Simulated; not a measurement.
# V_O (site 1) in LiLaO2 (P2_1/c), charge 0

Aim: the structure, spin and electronic states of V_O (site 1) in LiLaO2 (P2_1/c) with charge 0. The model is a cell of 64 host atoms with 1 O taken out.

Calculated with an electronic-structure code; plane-wave PAW DFT, PBEsol; relaxation and single points of a defect supercell.

## Step 1: The starting structure

The cell holds 63 atoms: 16 Li, 16 La and 31 O. Cell: a = 10.981 Å, b = 9.563 Å, c = 10.981 Å, α = 111.2°, β = 111.8°, γ = 111.1°. It derives from LiLaO2 (space group P2_1/c). Nearest the centre at fractional (0.417, 0.315, 0.529): Li1 at 1.91 Å, Li7 at 1.99 Å, La23 at 2.41 Å, La25 at 2.45 Å, La17 at 2.50 Å, Li12 at 2.87 Å, O40 at 3.02 Å, O42 at 3.11 Å.

Screening for the image-charge correction: ε∞ = (4.50, 4.58, 4.51), ε0 = principal values (19.87, 20.07, 24.42), from a response run on this crystal (DFPT, PBEsol) at that run's own cell.

The cell's shortest repeat is 9.6 Å.

Spin is on, and the cell's moment is fixed at 2 μB.

## Step 2: Geometry, PBEsol

Each atom starts 0.05 Å or so off its site in a random direction. Forces are taken at one point at (¼, ¼, ¼). The moment is locked at 2 μB to get this spin state; other moments, where tried, are runs of their own.

Input file q0_M2.relax/input.yaml:

```yaml
crystal:
  lattice:
    - [-7.10172383, 6.15869257, 5.67639954]
    - [4.55785073, -6.15869257, 5.72242795]
    - [7.10172383, 6.15869257, -5.67639954]
  atoms:
    - { symbol: Li, position: [0.33570452, 0.3238903, 0.34722589] }
    - { symbol: Li, position: [0.33570452, 0.8238903, 0.84722589] }
    - { symbol: Li, position: [0.83570452, 0.3238903, 0.84722589] }
    - { symbol: Li, position: [0.83570452, 0.8238903, 0.34722589] }
    - { symbol: Li, position: [0.02333559, 0.4261097, 0.26181421] }
    - { symbol: Li, position: [0.02333559, 0.9261097, 0.76181421] }
    - { symbol: Li, position: [0.52333559, 0.4261097, 0.76181421] }
    - { symbol: Li, position: [0.52333559, 0.9261097, 0.26181421] }
    - { symbol: Li, position: [0.16429548, 0.1761097, 0.65277411] }
    - { symbol: Li, position: [0.16429548, 0.6761097, 0.15277411] }
    - { symbol: Li, position: [0.66429548, 0.1761097, 0.15277411] }
    - { symbol: Li, position: [0.66429548, 0.6761097, 0.65277411] }
    - { symbol: Li, position: [0.47666441, 0.0738903, 0.73818579] }
    - { symbol: Li, position: [0.47666441, 0.5738903, 0.23818579] }
    - { symbol: Li, position: [0.97666441, 0.0738903, 0.23818579] }
    - { symbol: Li, position: [0.97666441, 0.5738903, 0.73818579] }
    - { symbol: La, position: [0.31346854, 0.49787746, 0.61403179] }
    - { symbol: La, position: [0.31346854, 0.99787746, 0.11403179] }
    - { symbol: La, position: [0.81346854, 0.49787746, 0.11403179] }
    - { symbol: La, position: [0.81346854, 0.99787746, 0.61403179] }
    - { symbol: La, position: [0.11615433, 0.25212254, 0.06559107] }
    - { symbol: La, position: [0.11615433, 0.75212254, 0.56559107] }
    - { symbol: La, position: [0.61615433, 0.25212254, 0.56559107] }
    - { symbol: La, position: [0.61615433, 0.75212254, 0.06559107] }
    - { symbol: La, position: [0.18653146, 0.00212254, 0.38596821] }
    - { symbol: La, position: [0.18653146, 0.50212254, 0.88596821] }
    - { symbol: La, position: [0.68653146, 0.00212254, 0.88596821] }
    - { symbol: La, position: [0.68653146, 0.50212254, 0.38596821] }
    - { symbol: La, position: [0.38384567, 0.24787746, 0.93440893] }
    - { symbol: La, position: [0.38384567, 0.74787746, 0.43440893] }
    - { symbol: La, position: [0.88384567, 0.24787746, 0.43440893] }
    - { symbol: La, position: [0.88384567, 0.74787746, 0.93440893] }
    - { symbol: O, position: [0.12729314, 0.05250471, 0.16469353] }
    - { symbol: O, position: [0.12729314, 0.55250471, 0.66469353] }
    - { symbol: O, position: [0.62729314, 0.05250471, 0.66469353] }
    - { symbol: O, position: [0.62729314, 0.55250471, 0.16469353] }
    - { symbol: O, position: [0.11218881, 0.19749529, 0.82478842] }
    - { symbol: O, position: [0.11218881, 0.69749529, 0.32478842] }
    - { symbol: O, position: [0.61218881, 0.19749529, 0.32478842] }
    - { symbol: O, position: [0.61218881, 0.69749529, 0.82478842] }
    - { symbol: O, position: [0.37270686, 0.44749529, 0.83530647] }
    - { symbol: O, position: [0.37270686, 0.94749529, 0.33530647] }
    - { symbol: O, position: [0.87270686, 0.44749529, 0.33530647] }
    - { symbol: O, position: [0.87270686, 0.94749529, 0.83530647] }
    - { symbol: O, position: [0.38781119, 0.30250471, 0.17521158] }
    - { symbol: O, position: [0.38781119, 0.80250471, 0.67521158] }
    - { symbol: O, position: [0.88781119, 0.30250471, 0.67521158] }
    - { symbol: O, position: [0.88781119, 0.80250471, 0.17521158] }
    - { symbol: O, position: [0.08328271, 0.18499896, 0.47130777] }
    - { symbol: O, position: [0.08328271, 0.68499896, 0.97130777] }
    - { symbol: O, position: [0.58328271, 0.18499896, 0.97130777] }
    - { symbol: O, position: [0.58328271, 0.68499896, 0.47130777] }
    - { symbol: O, position: [0.28630881, 0.06500104, 0.64828375] }
    - { symbol: O, position: [0.28630881, 0.56500104, 0.14828375] }
    - { symbol: O, position: [0.78630881, 0.06500104, 0.14828375] }
    - { symbol: O, position: [0.78630881, 0.56500104, 0.64828375] }
    - { symbol: O, position: [0.41671729, 0.31500104, 0.52869223] }
    - { symbol: O, position: [0.41671729, 0.81500104, 0.02869223] }
    - { symbol: O, position: [0.91671729, 0.31500104, 0.02869223] }
    - { symbol: O, position: [0.91671729, 0.81500104, 0.52869223] }
    - { symbol: O, position: [0.21369119, 0.43499896, 0.35171625] }
    - { symbol: O, position: [0.21369119, 0.93499896, 0.85171625] }
    - { symbol: O, position: [0.71369119, 0.43499896, 0.85171625] }
    - { symbol: O, position: [0.71369119, 0.93499896, 0.35171625] }
  supercell: [1, 1, 1]
  defects: [{ vacancy: 56 }]
basis:
  ecutwfc: 420
  xc_grid: 2
hamiltonian:
  xc: pbesol
kpoints:
  mp_grid: { grid: [1, 1, 1], shift: [0.25, 0.25, 0.25] }
magnetization:
  spin_polarized: true
  initial_magnetization: 2
  spin_locking: { lock_magnetization: hard }
scf:
  occupations: { method: fixed }
  max_iter: 100
output:
  forces: true
  charged_corrections:
    epsilon: [4.5, 4.58, 4.51]
    static_epsilon: [[20.94, 0.0, 1.74], [0.0, 19.87, 0.0], [1.74, 0.0, 23.55]]
relax:
  f_tol: 0.02
  max_steps: 80
  random_displacement: { amplitude: 0.05, seed: 8488 }
checkpoint:
  write: "../q0_M2.relax.run"
  compress: false
  write_wavefunctions: true
  write_every: 100000
```

Run with:

```sh
> dft run input.yaml --threads 4 --pin off --max-ram 7536MiB --backend cpu --events-out ev --progress --plain --runs-dir out
```

Numbers of over 12 decimals in the logs are rounded to 6 here.

The log of the run:

```text
[... repeated set-up lines and file paths are left out, and long positions are rounded to six places ...]
Engine: dft, aarch64-unknown-linux-gnu
Pseudopotentials: kind: paw
Pseudopotential: Li, paw, valence charge 3, recommended cutoff 420 eV (normal), Li.paw
Pseudopotential: La, paw, valence charge 11, recommended cutoff 420 eV (normal), La.paw
Pseudopotential: O, paw, valence charge 6, recommended cutoff 420 eV (normal), O.paw
Functional definition: PBEsol
  exchange = pbesol_x
  correlation = pbesol_c
Crystal: 63 atoms, lattice volume = 819.245 Å³
Basis set: ecut = 420 eV, 16015 PW (Γ), exchange–correlation on 150×128×150 points (8 copies of the dense FFT grid, shifted against one another)
Bands: 269, of which v1, the nominal top of the filled ones, is band 205 counted from 1 (204 counted from 0)
Symmetry: 1 space group operations
k-points: 1
Non-local potential: Li, projectors of the file, l = 0: 3, l = 1: 2, l = 2: 1
Non-local potential: La, projectors of the file, l = 0: 3, l = 1: 2, l = 2: 2, l = 3: 3
Non-local potential: O, projectors of the file, l = 0: 2, l = 1: 2, l = 2: 1
PAW form: soft (Blöchl's): semilocal exchange-correlation on the pseudo side does not see the compensation charge
PAW frozen core: La, regenerated for the run's functional, and the local potential with it (the file was generated under x = pbe(κ = 0.804, μ = 0.219515), c = pbe(β = 0.066725))
PAW frozen core: O, regenerated for the run's functional, and the local potential with it (the file was generated under x = pbe(κ = 0.804, μ = 0.219515), c = pbe(β = 0.066725))
PAW one-centre angular grid: Li, 110 points (default); XC on 64 Gauss nodes
PAW one-centre angular grid: La, 590 points (default); XC on 64 Gauss nodes
PAW one-centre angular grid: O, 110 points (default); XC on 64 Gauss nodes
Initial density: superposition of atomic densities (chi_scale 0.1, normalization cell, long waves kept (reshape's long-wave potential 0.23 eV rms))
Starting moments: Σ|m| = 2 μB on 63 of 63 sites
Initial wavefunctions: pseudopotential atomic-orbital guess
Functional: x = pbesol(κ = 0.804, μ = 0.123457), c = pbesol(β = 0.046)
SCF iter   1: F=—  HF=-119318.007533 eV  |F-HF|=—  |Δ(HF+E_count)|=         —  Δρ=3.77e-2 (↑3.77e-2 ↓3.46e-2)  dr2=4.71e1  dr2_m=2.55e-1  M=2.000 μB ∫|m|=2.057 μB  β_m=0.30  ethr=3.10e-3  ⟨swp⟩=4.0  Hψ=1786  notcnv=0  defer=112
preconditioner: auto → Resta (q_TF=auto, 2.431 Å⁻¹)  ε∞=5.9  [insulator: Δε(μ)=0.190 eV  Ē_g=10.859 eV  n_scr=194 (ndim 8)  ℏωp=24.1 eV  f_vac=0.000  ε∞_Penn≈5.9]
spin=Collinear: Resta preconditioning applied to the charge; magnetization (m = ρ↑ − ρ↓) channel mixes plain (no charge-response kernel on spin).
SCF iter   2: F=—  HF=-119311.180093 eV  |F-HF|=—  |Δ(HF+E_count)|=    6.83e0  Δρ=1.49e-2 (↑1.46e-2 ↓1.49e-2)  dr2=9.23e0  dr2_m=8.49e-2  M=2.000 μB ∫|m|=2.052 μB  β_m=0.36  ethr=3.10e-3  ⟨swp⟩=4.5  Hψ=837  notcnv=0  defer=122
SCF iter   3: F=—  HF=-119310.657913 eV  |F-HF|=—  |Δ(HF+E_count)|=   5.22e-1  Δρ=9.24e-3 (↑8.86e-3 ↓9.24e-3)  dr2=3.75e0  dr2_m=3.13e-2  M=2.000 μB ∫|m|=2.056 μB  β_m=0.64  ethr=2.25e-3  ⟨swp⟩=4.0  Hψ=580  notcnv=0  defer=123
SCF iter   4: F=—  HF=-119310.454496 eV  |F-HF|=—  |Δ(HF+E_count)|=   2.03e-1  Δρ=3.04e-3 (↑3.04e-3 ↓2.68e-3)  dr2=2.77e-1  dr2_m=2.21e-3  M=2.000 μB ∫|m|=2.047 μB  β_m=0.63  ethr=9.16e-4  ⟨swp⟩=6.5  Hψ=1073  notcnv=0  defer=125
SCF iter   5: F=—  HF=-119310.444912 eV  |F-HF|=—  |Δ(HF+E_count)|=   9.58e-3  Δρ=1.28e-3 (↑1.22e-3 ↓1.28e-3)  dr2=5.54e-2  dr2_m=7.16e-4  M=2.000 μB ∫|m|=2.053 μB  β_m=0.71  ethr=6.75e-5  ⟨swp⟩=5.5  Hψ=762  notcnv=0  defer=124
SCF iter   6: F=—  HF=-119310.456557 eV  |F-HF|=—  |Δ(HF+E_count)|=   1.16e-2  Δρ=6.53e-4 (↑6.13e-4 ↓6.53e-4)  dr2=1.30e-2  dr2_m=7.33e-5  M=2.000 μB ∫|m|=2.058 μB  β_m=0.68  ethr=1.35e-5  ⟨swp⟩=6.5  Hψ=799  notcnv=0  defer=124
SCF iter   7: F=—  HF=-119310.456916 eV  |F-HF|=—  |Δ(HF+E_count)|=   3.59e-4  Δρ=1.86e-4 (↑1.86e-4 ↓1.72e-4)  dr2=1.17e-3  dr2_m=1.02e-5  M=2.000 μB ∫|m|=2.062 μB  β_m=0.82  ethr=3.16e-6  ⟨swp⟩=3.0  Hψ=697  notcnv=0  defer=124
SCF iter   8: F=—  HF=-119310.457378 eV  |F-HF|=—  |Δ(HF+E_count)|=   4.62e-4  Δρ=8.13e-5 (↑8.13e-5 ↓7.65e-5)  dr2=2.08e-4  dr2_m=1.29e-6  M=2.000 μB ∫|m|=2.062 μB  β_m=0.83  ethr=2.86e-7  ⟨swp⟩=3.0  Hψ=840  notcnv=0  defer=124
SCF iter   9: F=—  HF=-119310.457395 eV  |F-HF|=—  |Δ(HF+E_count)|=   1.70e-5  Δρ=5.75e-5 (↑5.75e-5 ↓5.73e-5)  dr2=9.73e-5  dr2_m=1.42e-7  M=2.000 μB ∫|m|=2.062 μB  β_m=0.71  ethr=5.07e-8  ⟨swp⟩=2.0  Hψ=764  notcnv=0  defer=124
SCF iter  10: F=-119310.457380 eV  HF=-119310.457381 eV  |F-HF|=1.17e-6  |Δ(HF+E_count)|=   1.40e-5  Δρ=1.26e-5 (↑1.20e-5 ↓1.26e-5)  dr2=6.13e-6  dr2_m=3.95e-8  M=2.000 μB ∫|m|=2.062 μB  ethr=2.44e-9  ⟨swp⟩=3.0  Hψ=1723  notcnv=0
SCF 1 converged in 10 iterations: F = -119310.457380 eV  dr2 = 6.13e-6
  greatest PAW one-centre occupation: 1.000 electrons in one spin orbital (limit 2), on the Li atom at site 12 (counted from 0), in its partial waves of l = 0
relax step   1: F+E_penalty+E_count = -119310.45737971 eV  Δ(F+E_penalty+E_count) = +0.000e0 eV  max|allowed force component| = 1.181e0 eV/Å  Δτ_max = 0.0000 Å  (10 SCF iters, dr2 threshold 1.00e-5 eV, accepted)
[... the SCF cycles and remarks between the steps are left out from here to the last step ...]
relax step   2: F+E_penalty+E_count = -119310.85873329 eV  Δ(F+E_penalty+E_count) = -4.014e-1 eV  max|allowed force component| = 1.366e0 eV/Å  Δτ_max = 0.1945 Å  (8 SCF iters, dr2 threshold 8.71e-5 eV, accepted)
relax step   3: F+E_penalty+E_count = -119311.22733450 eV  Δ(F+E_penalty+E_count) = -3.686e-1 eV  max|allowed force component| = 7.355e-1 eV/Å  Δτ_max = 0.2000 Å  (7 SCF iters, dr2 threshold 1.00e-4 eV, accepted)
relax step   4: F+E_penalty+E_count = -119311.48798863 eV  Δ(F+E_penalty+E_count) = -2.607e-1 eV  max|allowed force component| = 9.824e-2 eV/Å  Δτ_max = 0.1020 Å  (5 SCF iters, dr2 threshold 1.00e-4 eV, accepted)
relax step   5: F+E_penalty+E_count = -119311.50002064 eV  Δ(F+E_penalty+E_count) = -1.203e-2 eV  max|allowed force component| = 6.171e-2 eV/Å  Δτ_max = 0.0138 Å  (6 SCF iters, dr2 threshold 6.03e-7 eV, accepted)
relax step   6: F+E_penalty+E_count = -119311.49783996 eV  Δ(F+E_penalty+E_count) = +2.181e-3 eV  max|allowed force component| = 1.007e-1 eV/Å  Δτ_max = 0.1819 Å  (9 SCF iters, rejected (line search))
relax step   7: F+E_penalty+E_count = -119311.51144097 eV  Δ(F+E_penalty+E_count) = -1.142e-2 eV  max|allowed force component| = 2.593e-2 eV/Å  Δτ_max = 0.0896 Å  (8 SCF iters, accepted)
relax step   8: F+E_penalty+E_count = -119311.51676415 eV  Δ(F+E_penalty+E_count) = -5.323e-3 eV  max|allowed force component| = 3.837e-2 eV/Å  Δτ_max = 0.1000 Å  (9 SCF iters, accepted)
relax step   9: F+E_penalty+E_count = -119311.53085967 eV  Δ(F+E_penalty+E_count) = -1.410e-2 eV  max|allowed force component| = 9.716e-2 eV/Å  Δτ_max = 0.1463 Å  (9 SCF iters, accepted)
relax step  10: F+E_penalty+E_count = -119311.55602528 eV  Δ(F+E_penalty+E_count) = -2.517e-2 eV  max|allowed force component| = 1.073e-1 eV/Å  Δτ_max = 0.1958 Å  (7 SCF iters, dr2 threshold 9.44e-6 eV, accepted)
relax step  11: F+E_penalty+E_count = -119311.54842813 eV  Δ(F+E_penalty+E_count) = +7.597e-3 eV  max|allowed force component| = 3.207e-1 eV/Å  Δτ_max = 0.1953 Å  (7 SCF iters, dr2 threshold 1.15e-5 eV, rejected (line search))
relax step  12: F+E_penalty+E_count = -119311.57018798 eV  Δ(F+E_penalty+E_count) = -1.416e-2 eV  max|allowed force component| = 6.449e-2 eV/Å  Δτ_max = 0.0977 Å  (8 SCF iters, accepted)
relax step  13: F+E_penalty+E_count = -119311.57387406 eV  Δ(F+E_penalty+E_count) = -3.686e-3 eV  max|allowed force component| = 3.652e-2 eV/Å  Δτ_max = 0.0239 Å  (6 SCF iters, dr2 threshold 1.50e-6 eV, accepted)
relax step  14: F+E_penalty+E_count = -119311.57488949 eV  Δ(F+E_penalty+E_count) = -1.015e-3 eV  max|allowed force component| = 1.745e-2 eV/Å  Δτ_max = 0.0121 Å  (6 SCF iters, dr2 threshold 4.28e-7 eV, accepted)
iter 1 solved again at ethr=4.88e-11 eV; its pass at ethr=3.10e-3 eV (dr2=2.00e-7 eV) is discarded
SCF iter   1: F=—  HF=-119311.574890 eV  |F-HF|=—  |Δ(HF+E_count)|=         —  Δρ=2.61e-6 (↑2.59e-6 ↓2.61e-6)  dr2=2.00e-7  dr2_m=8.73e-10  M=2.000 μB ∫|m|=2.063 μB  β_m=0.30  ethr=4.88e-11  ⟨swp⟩=1.0  Hψ=1224  notcnv=0  defer=112
iter 2 did not close the SCF: its close was put off for a magnetic moment that had not settled (scf_convergence_deferred on its scf_iter line)
SCF iter   2: F=-119311.574890 eV  HF=-119311.574890 eV  |F-HF|=1.33e-8  |Δ(HF+E_count)|=   1.35e-8  Δρ=1.20e-6 (↑1.14e-6 ↓1.20e-6)  dr2=4.85e-8  dr2_m=4.98e-10  M=2.000 μB ∫|m|=2.063 μB  β_m=0.39  ethr=2.44e-11  ⟨swp⟩=2.5  Hψ=1471  notcnv=0
SCF iter   3: F=-119311.574890 eV  HF=-119311.574890 eV  |F-HF|=7.65e-9  |Δ(HF+E_count)|=   1.37e-8  Δρ=7.16e-7 (↑6.71e-7 ↓7.16e-7)  dr2=2.09e-8  dr2_m=1.71e-10  M=2.000 μB ∫|m|=2.063 μB  ethr=1.18e-11  ⟨swp⟩=2.0  Hψ=1080  notcnv=0
SCF 15 converged in 3 iterations: F = -119311.574890 eV  dr2 = 2.09e-8
relax step  15: F+E_penalty+E_count = -119311.57488959 eV  Δ(F+E_penalty+E_count) = -1.062e-7 eV  max|allowed force component| = 1.746e-2 eV/Å  Δτ_max = 0.0000 Å  (3 SCF iters, accepted)
NSCF: frozen V_eff on 1 k-points
the band table was solved once a step of the walk had ended and its energy, with any forces and stress, was formed, with the checks that follow a solve (2722 applications of the Hamiltonian). They found nothing against the state; [...]
SCF converged after 3 iterations
Magnetization: 2.0000 μB (206.0000 up, 204.0000 down)
Absolute magnetization: 2.0665 μB (∫|ρ↑−ρ↓|, with the PAW one-centre terms)
Spin contamination: 0.0036 ħ² per cell (⟨S²⟩ above its minimum at these occupations)
Per-site moments (μB) at R_I (Å): [(0.025170, 0.803921), (7.702248111385257e-5, 0.780403), (0.000977596, 0.786754), [... 60 left out ...]
Free energy (F): -119311.574890 eV
Harris-Foulkes:  -119311.574890 eV  (|F-HF|=7.65e-9)
Internal energy: -119311.574890 eV  (E = F + TS)
E sigma→0 (E₀):  -119311.574890 eV
Fermi energy:    11.863996 (↑ 11.863996, ↓ 8.450311) eV
--- Per-component energies (eV) ---
  E_band       = -1311.382532
  E_kinetic    = 8898.841888
  E_local      = -16271.410685  (includes V_loc(G=0)·N_el)
  E_nonlocal   = 2537.811413
  E_hartree    = 5700.528881
  E_xc         = -4686.532452
  E_vxc        = -5533.397760  (∫ρ·V_xc dr)
  E_paw        = -90304.222198  (= ΣΔE_a)
  E_vpaw       = -2344.361601  (= ΣTr[D̂ρ^β])
  E_aug_tail   = 0.074996  (compensation charges beyond the density's cutoff)
  E_ewald      = -25190.472808
  E_core_change = 3.806076  (= ΣΔE_core)
  E_smearing   = -0.000000  (= −TS)
  E_closure    = -0.000000  (closes the sum)
  Σ components = -119311.574890   (vs F -119311.574890, Δ=0.00e0)
--- Forces (eV/Å), atoms counted from 1 ---
  atom   1  Li     0.00586682     0.00831785    -0.00085387
  atom   2  Li     0.00072637    -0.00157421     0.00255921
  [... 4 atoms left out ...]
  atom   7  Li    -0.00013614    -0.00548482    -0.00136940
  [... 4 atoms left out ...]
  atom  12  Li    -0.00063058     0.00171839    -0.00341382
  [... 4 atoms left out ...]
  atom  17  La    -0.00573100     0.00005107     0.00376094
  [... 5 atoms left out ...]
  atom  23  La    -0.00812614     0.00983620     0.00186731
  [... 1 atom left out ...]
  atom  25  La     0.00758862     0.00319717    -0.00556544
  [... 7 atoms left out ...]
  atom  33  O     -0.00431745     0.00213861    -0.00360399
  [... 6 atoms left out ...]
  atom  40  O     -0.00677135     0.00032148     0.00073420
  [... 1 atom left out ...]
  atom  42  O      0.00479742    -0.00643532     0.00097467
  [... 6 atoms left out ...]
  atom  49  O      0.00038063     0.00002369     0.00200481
  [... 14 atoms left out ...]
  max |Σ_I F_I| component: 2.36e-5 eV/Å
--- Band table (eV) ---
  k-point 0 ↑: bands = ["-34.1686", "-34.1023", "-34.0755", "-34.0596", [... 261 left out ...] "13.9471", "13.9561", "13.9626", "13.9694"]
  k-point 0 ↓: bands = ["-34.1190", "-34.0998", "-34.0582", "-34.0562", [... 261 left out ...] "13.9688", "13.9700", "13.9823", "13.9919"]
--- Relaxed structure (15 steps of the walk, 13 accepted, 0 SCFs on fresh bases) ---
  F+E_penalty+E_count = -119311.57488959 eV   max|allowed force component| = 1.746e-2 eV/Å
  atoms:
    - { symbol: Li, position: [0.390113, 0.412528, 0.362596] }
    - { symbol: Li, position: [0.333909, 0.826634, 0.851754] }
    [... 4 atoms left out ...]
    - { symbol: Li, position: [0.525016, 0.428687, 0.779495] }
    [... 4 atoms left out ...]
    - { symbol: Li, position: [0.671903, 0.683066, 0.655311] }
    [... 4 atoms left out ...]
    - { symbol: La, position: [0.311532, 0.503650, 0.615822] }
    [... 5 atoms left out ...]
    - { symbol: La, position: [0.622286, 0.254927, 0.566416] }
    [... 1 atom left out ...]
    - { symbol: La, position: [0.180850, -0.004107, 0.380284] }
    [... 7 atoms left out ...]
    - { symbol: O, position: [0.114384, 0.040260, 0.155197] }
    [... 6 atoms left out ...]
    - { symbol: O, position: [0.604762, 0.685971, 0.816530] }
    [... 1 atom left out ...]
    - { symbol: O, position: [0.373618, 0.953061, 0.338451] }
    [... 6 atoms left out ...]
    - { symbol: O, position: [0.088502, 0.188025, 0.468740] }
    [... 14 atoms left out ...]
```

Run time: 4.4 min. Hardware: 4 threads of Arm Neoverse V2, shared host; peak memory 2.7 GiB.

Relaxation path:

| step | energy less that of the first step (eV) | largest force component (eV/Å) |
| --- | --- | --- |
| 1 | 0.0000 | 1.1807 |
| 2 | -0.4014 | 1.3663 |
| 3 | -0.7700 | 0.7355 |
| 4 | -1.0306 | 0.0982 |
| 5 | -1.0426 | 0.0617 |
| 6 | -1.0405 | 0.1007 |
| 7 | -1.0541 | 0.0259 |
| 8 | -1.0594 | 0.0384 |
| 9 | -1.0735 | 0.0972 |
| 10 | -1.0986 | 0.1073 |
| 11 | -1.0910 | 0.3207 |
| 12 | -1.1128 | 0.0645 |
| 13 | -1.1165 | 0.0365 |
| 14 | -1.1175 | 0.0175 |
| 15 | -1.1175 | 0.0175 |

Relaxation steps 6, 11 were tried and not accepted.

The atoms that moved most (Å, from the sites as typed, ahead of the random displacement, the mean shift of all atoms taken out):

```csv
atom,dx,dy,dz,length
Li1,0.125,-0.113,0.728,0.747
Li7,0.123,0.107,-0.077,0.180
O52,-0.037,-0.010,-0.107,0.113
O33,-0.034,-0.059,-0.090,0.113
O39,-0.093,0.033,0.024,0.101
La18,0.093,0.007,-0.007,0.094
O45,0.006,-0.090,0.013,0.091
O40,-0.060,-0.022,-0.062,0.089
```

The largest force component ends at 0.0175 eV/Å, within the tolerance of 0.02 eV/Å. The energy fell by 1.12 eV, counted from the randomly displaced start.

Neighbours of the ideal centre at the end:

| atom | distance (Å) |
| --- | --- |
| Li7 | 2.157 |
| Li1 | 2.306 |
| La23 | 2.452 |
| La25 | 2.500 |
| La17 | 2.564 |
| O40 | 2.932 |
| Li12 | 2.938 |
| O49 | 3.067 |
| O42 | 3.069 |

(Part 1 of 2 ends here.)

[Logs are printed without paths, hosts, clocks, repeated set-up lines and the standing remarks that a program may print on its own settings, such as how far it seeks lower states.]

[Hosts, paths, dates, database ids (printed as entryN), source tags and the programs' standing remarks are cut or masked in the printed files.]

[A defect's name tells the site on which it was built; relaxed atoms can leave that site.]

[For some hosts the program warned that the k-mesh of the response run may be too coarse for force constants and the static dielectric constant; such warnings are not shown here.]
